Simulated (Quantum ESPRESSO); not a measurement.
# Ti K-edge XANES of TiS2 (P-3m1), part 2 of 4

What does one-electron theory with a core hole give for the Ti K edge of TiS2 (P-3m1)?

Quantum ESPRESSO 7.5; X-ray absorption near-edge structure, plane-wave PAW LDA, one-electron final states by a Lanczos continued fraction.

So far. Step 2 (Ground state of the crystal): The mesh shows no gap, so the system is treated as a metal and the core electron is put at the Fermi level (neutral cell). Step 3 (Spectrum without a core hole, Ti atom 1): Main maxima below 30 eV (height): 1.5 eV (0.22), 10.4 eV (2.40), 20.7 eV (1.86), 21.8 eV (2.10), 23.4 eV (2.00), 26.2 eV (1.63) and 28.3 eV (1.70). A K edge sees empty p states.

The database entry behind the starting cell is an old determination (1949), so it need not match the best structure at ambient conditions.

## (6) The atom with a core hole

Level of this step: all-electron atom with a core hole and its PAW potential, LDA, scalar-relativistic (Quantum ESPRESSO).

The final state has one core electron fewer, so a PAW data set is made for an atom with that hole.

Ti.lda-nx-kjpaw-1sch.ld1.in

```
&input
   title='Ti', zed=22., rel=1, iswitch=3, dft='PZ',
   config='1s1 2s2 2p6 3s2 3p6 4s2 4p0 3d3'
/
&inputp
   file_pseudopw='Ti.lda-nx-kjpaw-1sch.UPF', author='',
   lpaw=.true.,
   pseudotype=3,
   lloc=-1,
   rcloc=2.55,
   which_augfun='PSQ',
   rmatch_augfun_nc=.true.,
   nlcc=.true.,
   new_core_ps=.true.,
   rcore=1.3,
   tm=.true.,
   zval=5,
   lgipaw_reconstruction=.true., use_paw_as_gipaw=.true.
/
6
4S  1  0  2.00  0.00  2.00  2.75  0.0
4S  1  0  0.00  3.00  2.00  2.75  0.0
4P  2  1  0.00  0.00  2.00  2.75  0.0
4P  2  1  0.00  3.00  2.00  2.75  0.0
3D  3  2  3.00  0.00  1.20  2.30  0.0
3D  3  2  0.00  0.30  1.20  2.30  0.0
```

Launch:

```sh
ld1.x < Ti.lda-nx-kjpaw-1sch.ld1.in > Ti.lda-nx-kjpaw-1sch.ld1.out
```

Log:

```text
     [... banner and references ...]
PAW data will be used for GIPAW calculation
     --------------------------- All-electron run ----------------------------

     Ti
     scalar relativistic calculation

     atomic number is 22.00
     dft =PZ   lsd =0 sic =0 latt =0  beta=0.20 tr2=1.0E-14
     Exchange-correlation= PZ
                           (   1   1   0   0   0   0   0)
     mesh =1177 r(mesh) = 100.37945 a.u. xmin = -7.00 dx = 0.01250
     1 Ry =  13.60569312 eV, c = 137.03599908

     n l     nl                  e(Ry)          e(Ha)          e(eV)
     1 0     1S 1( 1.00)      -374.7178      -187.3589     -5098.2948
     2 0     2S 1( 2.00)       -42.9237       -21.4619      -584.0067
     2 1     2P 1( 6.00)       -36.8948       -18.4474      -501.9799
[...]
final scf error:  6.8E-15 reached in  33 iterations

     Etot =   -1338.010109 Ry,    -669.005054 Ha,  -18204.554937 eV

     Ekin =    1346.381453 Ry,     673.190727 Ha,   18318.452881 eV
     Encl =   -3262.443540 Ry,   -1631.221770 Ha,  -44387.805635 eV
     Eh   =     646.983832 Ry,     323.491916 Ha,    8802.663471 eV
     Exc  =     -68.931854 Ry,     -34.465927 Ha,    -937.865654 eV

     normalization and overlap integrals

     s(1S/1S) =  1.000000  <r> =   0.0688  <r2> =    0.0063  r(max) =   0.0455
     s(1S/2S) = -0.002286
     s(1S/3S) = -0.000832
     s(1S/4S) = -0.000225
     s(2S/2S) =  1.000000  <r> =   0.3148  <r2> =    0.1171  r(max) =   0.2616
[...]
s(2P/2P) =  1.000000  <r> =   0.2756  <r2> =    0.0935  r(max) =   0.2089
     s(2P/3P) = -0.000380
     s(2P/4P) = -0.000075
     s(3S/3S) =  1.000000  <r> =   0.9657  <r2> =    1.0774  r(max) =   0.8365
[...]
Ekin =    1346.381453 Ry,     673.190727 Ha,   18318.452881 eV
     Encl =   -3262.443540 Ry,   -1631.221770 Ha,  -44387.805635 eV
     Eh   =     646.983832 Ry,     323.491916 Ha,    8802.663471 eV
     Exc  =     -68.931854 Ry,     -34.465927 Ha,    -937.865654 eV

     normalization and overlap integrals

[...]
s(2S/4S) = -0.000126
     s(2P/2P) =  1.000000  <r> =   0.2756  <r2> =    0.0935  r(max) =   0.2089
     s(2P/3P) = -0.000380
     s(2P/4P) = -0.000075
     s(3S/3S) =  1.000000  <r> =   0.9657  <r2> =    1.0774  r(max) =   0.8365
     s(3S/4S) = -0.000071
     s(3P/3P) =  1.000000  <r> =   1.0196  <r2> =    1.2276  r(max) =   0.8470
     s(3P/4P) = -0.000044
     s(4S/4S) =  1.000000  <r> =   3.3753  <r2> =   13.1721  r(max) =   2.7772
     s(4P/4P) =  1.000000  <r> =   4.6040  <r2> =   25.0284  r(max) =   3.6563
     s(3D/3D) =  1.000000  <r> =   1.4254  <r2> =    2.7477  r(max) =   0.8794

     ------------------------ End of All-electron run ------------------------

     ---------------------- Testing the pseudopotential ----------------------

     Ti
     scalar relativistic calculation

     atomic number is 22.00   valence charge is  5.00
     dft = SLA  PZ   NOGX NOGC   lsd =0 sic =0 latt =0  beta=0.20 tr2=1.0E-14
     mesh =1177 r(mesh) = 100.37945 xmin = -7.00 dx = 0.01250

     n l     nl             e AE (Ry)        e PS (Ry)    De AE-PS (Ry)
[...]
2 1     4P   1( 0.00)       -0.11621       -0.11621       -0.00000
     3 2     3D   1( 3.00)       -0.41875       -0.41875        0.00000

     eps = 3.2E-18  iter =  4

     Etot =   -1338.010109 Ry,    -669.005054 Ha,  -18204.554937 eV
     Etotps =   -75.760071 Ry,     -37.880035 Ha,   -1030.768272 eV

     Ekin =      31.303198 Ry,      15.651599 Ha,     425.901701 eV
     Encl =     -49.203353 Ry,     -24.601676 Ha,    -669.445716 eV
     Ehrt =      11.071937 Ry,       5.535969 Ha,     150.641378 eV
     Ecxc =     -68.931853 Ry,     -34.465926 Ha,    -937.865634 eV
     (Ecc =     -16.136390 Ry,      -8.068195 Ha,    -219.546775 eV)

     ---------------------- End of pseudopotential test ----------------------
```

Elapsed: 0.91 s, on 1 MPI rank of Intel Xeon Platinum 8488C (Sapphire Rapids), shared host; peak memory 0.12 GiB.

Removing the core electron and adding it to the valence shell costs the free atom 4972.0 eV.

## (7) Supercell with XCH, Ti atom 1

The holes are 5.9 Å apart. The excited electron is kept in the cell, where it fills the lowest empty states and screens the hole.

scf.in

```
&control
   calculation='scf', prefix='x', pseudo_dir='../pp', outdir='tmp', tprnfor=.true.
/
&system
   ibrav=0, nat=9, ntyp=3, nbnd=30
   ecutwfc=40, ecutrho=310
   occupations='smearing', smearing='mv', degauss=0.015
/
&electrons
   conv_thr=9.0e-08, electron_maxstep=120
   mixing_beta=0.5
/
ATOMIC_SPECIES
Ti0 1.0 Ti.lda-nx-kjpaw-1sch.UPF
Ti 1.0 Ti.lda-nx-kjpaw.UPF
S 1.0 S.lda-nl-kjpaw.UPF
CELL_PARAMETERS angstrom
  0.00000000 -5.90975736 0.00000000
  5.11800000 -2.95487868 0.00000000
  -1.70600000 2.95487868 5.69500000
ATOMIC_POSITIONS crystal
Ti0  0.00000000 0.00000000 0.00000000
Ti   0.33333333 0.33333333 0.00000000
Ti   0.66666667 0.66666667 0.00000000
S    0.91666667 0.58333333 0.75000000
S    0.25000000 0.91666667 0.75000000
S    0.58333333 0.25000000 0.75000000
S    0.75000000 0.08333333 0.25000000
S    0.08333333 0.41666667 0.25000000
S    0.41666667 0.75000000 0.25000000
K_POINTS automatic
5 5 5 0 0 0
```

Launch:

```sh
OMP_NUM_THREADS=1 mpirun --oversubscribe --bind-to none -np 4 pw.x -nk 4 -in scf.in > scf.out
```

Log:

```text
     [... banner and references ...]
[banner, memory and clock lines left out]
using ibrav=0 with symmetry is DISCOURAGED, use correct ibrav instead

     G-vector sticks info

     bravais-lattice index     =            0
     lattice parameter (alat)  =      11.1678  a.u.
     unit-cell volume          =    1162.4125 (a.u.)^3
     number of atoms/cell      =            9
     number of atomic types    =            3
     number of electrons       =        49.00
     number of Kohn-Sham states=           30
     kinetic-energy cutoff     =      40.0000  Ry
     charge density cutoff     =     310.0000  Ry
     scf convergence threshold =      9.0E-08
     mixing beta               =       0.5000
     number of iterations used =            8  plain     mixing
     Exchange-correlation= SLA  PZ   NOGX NOGC
                           (   1   1   0   0   0   0   0)

     celldm(1)=  11.167823  celldm(2)=   0.000000  celldm(3)=   0.000000
     celldm(4)=   0.000000  celldm(5)=   0.000000  celldm(6)=   0.000000

     crystal axes: (cart. coord. in units of alat)
               a(1) = (   0.000000  -1.000000   0.000000 )
               a(2) = (   0.866025  -0.500000   0.000000 )
               a(3) = (  -0.288675   0.500000   0.963661 )

     reciprocal axes: (cart. coord. in units 2 pi/alat)
               b(1) = ( -0.577350 -1.000000  0.345903 )
               b(2) = (  1.154701  0.000000  0.345903 )
               b(3) = (  0.000000  0.000000  1.037710 )

     PseudoPot. #1 for Ti:     Pseudo is Projector augmented-wave + core cor, Zval =  5.0

     PseudoPot. #2 for Ti:     Pseudo is Projector augmented-wave + core cor, Zval =  4.0

[...]
total energy              =    -627.83844273 Ry
     estimated scf accuracy    <       0.00000027 Ry

     iteration # 14     ecut=    40.00 Ry     beta= 0.50
     Davidson diagonalization with overlap
     ethr =  5.59E-10,  avg # of iterations =  2.7

     End of self-consistent calculation

          k = 0.0000 0.0000 0.0000 (  4977 PWs)   bands (ev):

    -7.7750  -6.1151  -5.8982  -5.8982  -5.8622  -5.8622   0.5717   1.5652
     1.5652   1.6072   1.6072   1.9183   1.9601   3.0647   3.1200   3.1348
     3.1348   3.5959   3.5959   3.6787   3.6787   5.9695   6.0030   6.0030
     6.0598   6.0598   6.1370   6.9546   7.0068   7.0068

     [... bands of 22 further k-points ...]

     the Fermi energy is     5.9707 ev

!    total energy              =    -627.83844281 Ry
     total all-electron energy =     -9523.472916 Ry
     estimated scf accuracy    <       0.00000007 Ry
     smearing contrib. (-TS)   =      -0.00451571 Ry
     internal energy E=F+TS    =    -627.83392710 Ry

     The total energy is F=E-TS. E is the sum of the following terms:
     one-electron contribution =      21.91650196 Ry
     hartree contribution      =      19.13294832 Ry
     xc contribution           =     -92.69236674 Ry
     ewald contribution        =    -145.71138481 Ry
     one-center paw contrib.   =    -430.47962582 Ry

     convergence has been achieved in  14 iterations

     Forces acting on atoms (cartesian axes, Ry/au):

     atom    1 type  1   force =     0.00000000    0.00000000    0.00000000
     atom    2 type  2   force =     0.00000000    0.00000000   -0.00014074
     atom    3 type  2   force =     0.00000000    0.00000000    0.00014074
[...]
atom    8 type  3   force =    -0.01202469    0.00699778   -0.01655797
     atom    9 type  3   force =     0.01207260    0.00691479   -0.01655797

     Total force =     0.052976     Total SCF correction =     0.000456

     XML data file, charge density, pseudopotentials, collected wavefunctions
```

Wall time 30 s (4 MPI ranks); peak memory 0.22 GiB; 2 min of CPU time.

Energy with the hole: -129573.450 eV, cores included.

(Continued in part 3 of 4.)

[Banner, clock and machine lines of the logs are left out without a mark of their own.]

[Logs are printed without paths, hosts, clocks, repeated set-up lines and the standing remarks that a program may print on its own settings, such as how far it seeks lower states.]

[Hosts, paths, dates, database ids (printed as entryN), source tags and the programs' standing remarks are cut or masked in the printed files.]

[Lists of maxima count a maximum above −3 eV only where it reaches 4 % of the highest in the window and stands out from its surroundings by 2 % of it (1.5 % where it reaches 55 %); shoulders and weaker maxima are passed over, and of the rest the first, up to two pre-edge ones and the few strongest are named.]
